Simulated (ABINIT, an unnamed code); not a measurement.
CdSe (F-43m), treated twice.

It takes space group F-43m (No. 216, cubic). The conventional cell has a = 6.141 Å, b = 6.141 Å, c = 6.141 Å, α = 90.00°, β = 90.00°, γ = 90.00°. Nearest to Cd lie 4 Se at 2.66 Å. Se has 4 Cd at 2.66 Å nearest. Farther neighbours and most contacts between anions are not listed.

```xyz
2
Lattice="0.0000 3.0703 3.0703 3.0703 0.0000 3.0703 3.0703 3.0703 0.0000" Properties=species:S:1:pos:R:3 pbc="T T T"
Cd    0.0000    0.0000    0.0000
Se    4.6054    4.6054    4.6054
```

The cell and positions are those that the Materials Project relaxed with its own functionals (PBE, PBE+U or r2SCAN), kept fixed.

The first (ABINIT, G0W0 on PBE, norm-conserving files, 4×4×4 mesh, 232 bands, screening to 247.6 eV, Godby-Needs plasmon pole) moved the gap on the mesh from 0.55 eV to 1.19 eV.

What gap does the second give (unnamed code, G0W0 on PBE, PAW, 4×4×4 mesh, 228 bands, screening to 247.62 eV, contour deformation)?

1.11 eV, that is −0.08 eV from the first. These two treatments agree here; that need not hold for other pole counts or grids.

In the G0W0 run levels were corrected at 1 k point alone, so a gap called «on the mesh» is the least over those, and an edge elsewhere would be missed.

The 4×4×4 mesh is coarse for this cell (its supercell is 17 Å along the shortest edge). The RPA ε∞ on it, from the PBE start, is 51.92; such meshes misread the long-range screening, most where the gap is narrow.

Wall times in the study that this comes from, which may hold more runs than are used here (PBE, CdSe, 2 atoms), on shared hosts:

| program | run | k-mesh | cutoff | bands | empty bands | screening cutoff | frequencies | hardware | wall time |
| --- | --- | --- | --- | --- | --- | --- | --- | --- | --- |
| unnamed code | G0W0 | 4×4×4 | 420 eV | – | 210 | 247.6 eV | contour deformation | 8 threads of AMD EPYC 9B45 (Zen 5) | 13 s |

Each time is that of one step. Some steps read the files of earlier runs, which need not all be listed here.

[Paths, hosts, dates, memory and timing lines, banners, echoed tables and standing remarks are left out of the program output.]

[Logs are printed without paths, hosts, clocks, repeated set-up lines and the standing remarks that a program may print on its own settings, such as how far it seeks lower states.]

[Runs of the session that timed out or met a known fault of the program may be left out.]

[Hosts, paths, dates, database ids (printed as entryN), source tags and the programs' standing remarks are cut or masked in the printed files.]

[G0W0 gaps are taken among the corrected bands and points alone; a level outside them can change the order at an edge.]

[Where the unnamed code stands beside ABINIT at settings called matched, ABINIT's density can come from a denser mesh and the files from another edition; pairs whose starting gaps differed by over 0.03 eV were left out, so agreement reads better than it is.]
